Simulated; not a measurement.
# Nb2CSe2 (model structure): what the settings do to the optical spectrum

How far do the settings move the optical read-outs of Nb2CSe2 (model structure)? The structure is a model built here, which may or may not match a known phase.

Main program and level: unnamed code; DFT, PBE, plane-wave PAW, default files, scalar-relativistic, independent-particle optical response without local fields.

Report form: the programs' logs are mostly left out.

**1. The starting structure**

The cell holds 5 atoms: 2 Nb, 2 Se and 1 C. Its edges and angles: a = 3.418 Å, b = 3.418 Å, c = 34.788 Å, α = 90.0°, β = 90.0°, γ = 60.0°. All S replaced by Se in a single layer of Nb2CS2. Vacuum lies along c. The height across the vacuum is the one that the program set for its solve, not the one typed.

**2. Relaxation**

The structure was built or cut out here, so it is relaxed before any spectrum is computed.

This step: DFT, PBE, plane-wave PAW, default files, scalar-relativistic, relaxation.

File input.yaml:

```yaml
crystal:
  lattice:
    - [3.41797068, 0.0, 0.0]
    - [1.70898534, 2.96004944, 0.0]
    - [0.0, 0.0, 21.26276667]
  atoms:
    - { symbol: Nb, position: [0.33333333, 0.33333333, 0.44915454] }
    - { symbol: Nb, position: [0.66666667, 0.66666667, 0.55084546] }
    - { symbol: Se, position: [0.33333333, 0.33333333, 0.62919746] }
    - { symbol: Se, position: [0.66666667, 0.66666667, 0.37080254] }
    - { symbol: C, position: [0.0, 0.0, 0.5] }
  periodic: [true, true, false]
kpoints:
  mp_grid: { grid: [9, 9, 1] }
scf:
  occupations: { method: fermi_dirac, width: 0.05 }
hamiltonian:
  xc: pbe
  pseudopotentials: { kind: paw }
output:
  forces: true
  stress: true
relax:
  f_tol: 0.02
  max_steps: 50
  cell: {}
```

Launch:

```sh
$ dft run input.yaml --threads 4 --pin off --max-ram 8192MiB --backend cpu --events-out ev --progress --plain --runs-dir out
```

The job ended after 8.2 s (4 threads of Intel Xeon 6975P-C (Granite Rapids), shared host; peak memory 0.79 GiB; 29 s of CPU time).

With the open boundary the program solves in a cell lengthened to 34.8 Å along the normal; volumes below are of that cell.

Step by step:

| step | energy less that of the first step (eV) | largest force component (eV/Å) | volume (Å³) |
| --- | --- | --- | --- |
| 1 | 0.0000 | 1.5498 | 351.97 |
| 2 | -0.3071 | 0.1066 | 346.26 |
| 3 | -0.3550 | 0.1175 | 337.92 |
| 4 | -0.3637 | 0.0425 | 332.85 |
| 5 | -0.3637 | 0.0009 | 333.18 |
| 6* | -0.3620 | 0.0008 | 333.18 |

Relaxation steps marked * repeat the geometry before them on a plane-wave basis chosen anew for their cell, so energy and pressure can jump there.

The run keeps the 12 symmetry operations that it works with, so distortions that break them were not tested.

| cell as run | before | after | change |
| --- | --- | --- | --- |
| a (Å) | 3.418 | 3.325 | -2.7 % |
| b (Å) | 3.418 | 3.325 | -2.7 % |

The atoms that moved most (Å, along periodic axes as changes of fractional coordinates times the final cell, across vacuum about the mean position):

| atom | dx | dy | dz | length |
| --- | --- | --- | --- | --- |
| Se4 | 0.000 | 0.000 | -0.227 | 0.227 |
| Se3 | 0.000 | 0.000 | 0.227 | 0.227 |
| Nb2 | 0.000 | 0.000 | 0.081 | 0.081 |
| Nb1 | 0.000 | 0.000 | -0.081 | 0.081 |

Final coordinates:

```xyz
5
Lattice="3.3255 0.0000 0.0000 1.6627 2.8800 0.0000 0.0000 0.0000 34.7884" Properties=species:S:1:pos:R:3
Nb    1.6627    0.9600    9.4693
Nb    3.3255    1.9200   11.7935
Se    1.6627    0.9600   13.6054
Se    3.3255    1.9200    7.6573
C     0.0000    0.0000   10.6314
```

The relaxation ends with a largest force component of 7.9e-4 eV/Å.

**3. Spectrum**

With the density converged, the vertical transitions are summed over the zone.

This step: DFT, PBE, plane-wave PAW, default files, scalar-relativistic, independent-particle optical response without local fields.

File input.yaml:

```yaml
crystal:
  lattice:
    - [3.3254829295, 0.0, 0.0]
    - [1.6627414647, 2.8799526968, 0.0]
    - [0.0, 0.0, 20.95]
  atoms:
    - { symbol: Nb, position: [0.3333333333, 0.3333333333, 0.4445292573] }
    - { symbol: Nb, position: [0.6666666667, 0.6666666667, 0.5554707427] }
    - { symbol: Se, position: [0.3333333333, 0.3333333333, 0.6419596905] }
    - { symbol: Se, position: [0.6666666667, 0.6666666667, 0.3580403095] }
    - { symbol: C, position: [0.0, 0.0, 0.5] }
kpoints:
  mp_grid: { grid: [12, 12, 1] }
scf:
  occupations: { method: fermi_dirac, width: 0.05 }
hamiltonian:
  xc: pbe
  pseudopotentials: { kind: paw }
output:
  optics:
    e_range: [0, 20]
    de: 0.05
    sigma: 0.1
    drude_damping: 0.03
    nscf_kmesh: { grid: [18, 18, 1] }
    bands: { spectra_wanted_up_to: 20 }
```

It took 36 s on 4 threads; peak memory 1.8 GiB.

Read-outs, printed or worked out from the files:

| Property | Result |
| --- | --- |
| strongest absorbance peak | 3.461 eV |
| peak absorbance | 23.20 % |
| bands summed | 113 |
| spectra valid up to | 27.84 eV |
| program's estimate of the k-sum error in Im epsilon | 0.11 % |
| electrons in the f-sum | 37.54 |

The absorbance of the free sheet, E ∥ x or y has structure finer than the step of the table below, so its rows give means over 0.5 eV, whole bins alone (the curve runs from 0.3 to 20 eV). Peaks (eV: height): 3.45: 23.2, 4.65: 22.5, 5.85: 18.1, 6.55: 21.8, 7.30: 19.9, 8.85: 19.0, 10.40: 19.6.

Table of absorbance of the free sheet, E ∥ x or y by photon energy; means over each step:

| photon energy (eV) | absorbance of the free sheet, E ∥ x or y (%) |
| --- | --- |
| 1.0 | 12.7 |
| 1.5 | 9.67 |
| 2.0 | 6.95 |
| 2.5 | 11.9 |
| 3.0 | 13.6 |
| 3.5 | 20.4 |
| 4.0 | 19.2 |
| 4.5 | 20.4 |
| 5.0 | 18.3 |
| 5.5 | 16.8 |
| 6.0 | 15.2 |
| 6.5 | 17.5 |
| 7.0 | 16.9 |
| 7.5 | 17.8 |
| 8.0 | 14.3 |
| 8.5 | 16.4 |
| 9.0 | 17.5 |
| 9.5 | 16.6 |
| 10.0 | 15.5 |
| 10.5 | 18.2 |
| 11.0 | 13.5 |
| 11.5 | 13.1 |
| 12.0 | 11.8 |
| 12.5 | 11.2 |
| 13.0 | 12.0 |
| 13.5 | 10.6 |
| 14.0 | 10.0 |
| 14.5 | 9.56 |
| 15.0 | 8.04 |
| 15.5 | 8.48 |
| 16.0 | 6.67 |
| 16.5 | 6.07 |
| 17.0 | 5.54 |
| 17.5 | 5.92 |
| 18.0 | 5.23 |
| 18.5 | 4.56 |
| 19.0 | 3.99 |
| 19.5 | 4.05 |

**4. Functional LDA**

The cell stays as it is, so only the potential changes with the functional.

This step: DFT, LDA, plane-wave PAW, default files, scalar-relativistic, independent-particle optical response without local fields.

input.yaml: that of step 3 with these lines changed.

```diff
@@ -16,3 +16,3 @@
 hamiltonian:
-  xc: pbe
+  xc: lda
   pseudopotentials: { kind: paw }
```

Run time: 36 s. Hardware: 4 threads; peak memory 1.8 GiB.

Read-outs, printed or worked out from the files:

| Property | Result |
| --- | --- |
| strongest absorbance peak | 3.434 eV |
| peak absorbance | 23.53 % |
| spectra valid up to | 27.98 eV |
| program's estimate of the k-sum error in Im epsilon | 0.12 % |
| electrons in the f-sum | 37.56 |

The absorbance of the free sheet has structure finer than the step of the table below, so its rows give means over 1 eV, whole bins alone (the curve runs from 0.3 to 20 eV). Peaks (eV: height): base run 3.5: 23.2, 4.7: 22.5, 5.8: 18.1, 6.5: 21.8, 7.3: 19.9, 8.8: 19.0, 10.4: 19.6; functional LDA 3.5: 23.5, 4.7: 22.3, 5.8: 18.0, 6.5: 21.9, 7.2: 20.4, 8.8: 18.0, 10.4: 19.3.

The runs together. Absorbance of the free sheet against photon energy; means over each step:

| photon energy (eV) | base run (%) | functional LDA (%) |
| --- | --- | --- |
| 1 | 11.8 | 11.8 |
| 2 | 8.56 | 8.84 |
| 3 | 15.2 | 15.7 |
| 4 | 19.6 | 19.8 |
| 5 | 19.0 | 18.9 |
| 6 | 15.4 | 15.6 |
| 7 | 18.1 | 18.2 |
| 8 | 15.4 | 15.5 |
| 9 | 17.1 | 17.0 |
| 10 | 16.6 | 16.4 |
| 11 | 14.3 | 13.9 |
| 12 | 12.1 | 12.1 |
| 13 | 11.4 | 11.2 |
| 14 | 10.1 | 9.95 |
| 15 | 8.71 | 8.67 |
| 16 | 6.87 | 6.75 |
| 17 | 5.77 | 5.80 |
| 18 | 5.19 | 5.13 |
| 19 | 4.18 | 4.09 |

The strongest peak goes from 3.46 to 3.43 eV, at about the same cost.

**5. Functional PBEsol**

Another local or semilocal functional on the same cell shows how much of the result is the choice of functional.

This step: DFT, PBEsol, plane-wave PAW, default files, scalar-relativistic, independent-particle optical response without local fields.

input.yaml: that of step 4 with these lines changed.

```diff
@@ -16,3 +16,3 @@
 hamiltonian:
-  xc: lda
+  xc: pbesol
   pseudopotentials: { kind: paw }
```

Run time: 36 s. Hardware: 4 threads; peak memory 1.8 GiB.

Numbers from this step:

| Quantity | Value |
| --- | --- |
| strongest absorbance peak | 3.459 eV |
| peak absorbance | 23.65 % |
| spectra valid up to | 27.88 eV |
| electrons in the f-sum | 37.57 |

The absorbance of the free sheet has structure finer than the step of the table below, so its rows give means over 0.5 eV, whole bins alone (the curve runs from 0.3 to 20 eV). Peaks (eV: height): base run 3.45: 23.2, 4.65: 22.5, 5.85: 18.1, 6.55: 21.8, 7.30: 19.9, 8.85: 19.0, 10.40: 19.6; functional PBEsol 3.45: 23.6, 4.65: 22.5, 5.85: 18.0, 6.60: 22.2, 7.20: 20.3, 8.85: 18.6, 10.35: 19.5.

The runs together. Absorbance of the free sheet against photon energy; means over each step:

| photon energy (eV) | base run (%) | functional PBEsol (%) |
| --- | --- | --- |
| 1.0 | 12.7 | 12.5 |
| 1.5 | 9.67 | 9.84 |
| 2.0 | 6.95 | 7.12 |
| 2.5 | 11.9 | 12.0 |
| 3.0 | 13.6 | 13.7 |
| 3.5 | 20.4 | 20.7 |
| 4.0 | 19.2 | 19.3 |
| 4.5 | 20.4 | 20.5 |
| 5.0 | 18.3 | 18.3 |
| 5.5 | 16.8 | 16.9 |
| 6.0 | 15.2 | 15.4 |
| 6.5 | 17.5 | 17.5 |
| 7.0 | 16.9 | 17.2 |
| 7.5 | 17.8 | 18.2 |
| 8.0 | 14.3 | 14.8 |
| 8.5 | 16.4 | 16.3 |
| 9.0 | 17.5 | 17.7 |
| 9.5 | 16.6 | 16.8 |
| 10.0 | 15.5 | 15.9 |
| 10.5 | 18.2 | 17.7 |
| 11.0 | 13.5 | 13.5 |
| 11.5 | 13.1 | 13.0 |
| 12.0 | 11.8 | 11.8 |
| 12.5 | 11.2 | 11.2 |
| 13.0 | 12.0 | 11.7 |
| 13.5 | 10.6 | 10.4 |
| 14.0 | 10.0 | 9.91 |
| 14.5 | 9.56 | 9.47 |
| 15.0 | 8.04 | 7.97 |
| 15.5 | 8.48 | 8.36 |
| 16.0 | 6.67 | 6.53 |
| 16.5 | 6.07 | 5.99 |
| 17.0 | 5.54 | 5.49 |
| 17.5 | 5.92 | 5.96 |
| 18.0 | 5.23 | 5.12 |
| 18.5 | 4.56 | 4.49 |
| 19.0 | 3.99 | 3.92 |
| 19.5 | 4.05 | 4.01 |

The strongest peak stays at 3.46 eV, at about the same cost.

**6. The ladder**

Times are for 4 threads of Intel Xeon 6975P-C (Granite Rapids), shared host. The runs compared:

| no. | run | strongest absorbance peak (eV) | time | memory (GiB) |
| --- | --- | --- | --- | --- |
| 1 | spectrum | 3.461 | 36 s | 1.8 |
| 2 | functional LDA | 3.434 | 36 s | 1.8 |
| 3 | functional PBEsol | 3.459 | 36 s | 1.8 |

**7. What came out**

| Quantity | Value |
| --- | --- |
| strongest absorbance peak | 3.46 eV |
| peak absorbance | 23.2 % |

In words: In the base run the highest peak of the absorbance, the carriers’ rise at the lowest energies apart, is 23.2 % of normally incident light, at 3.46 eV (E ∥ x, up to 20 eV). The carriers' damping of 0.03 eV is typed, not computed; it shapes the response at the lowest energies. The run has no spin polarisation; magnetic order or correlation, untested here, could change the spectrum. In the base run the cell is 20.9 Å high, and the in-plane polarisability is (ε − 1) times that height over 4π; a run in another cell uses its own height. The Fermi-Dirac width of 0.05 eV acts as an electron temperature of 580 K in the carriers' term.

[Logs are printed without paths, hosts, clocks, repeated set-up lines and the standing remarks that a program may print on its own settings, such as how far it seeks lower states.]

[Hosts, paths, dates, database ids (printed as entryN), source tags and the programs' standing remarks are cut or masked in the printed files.]
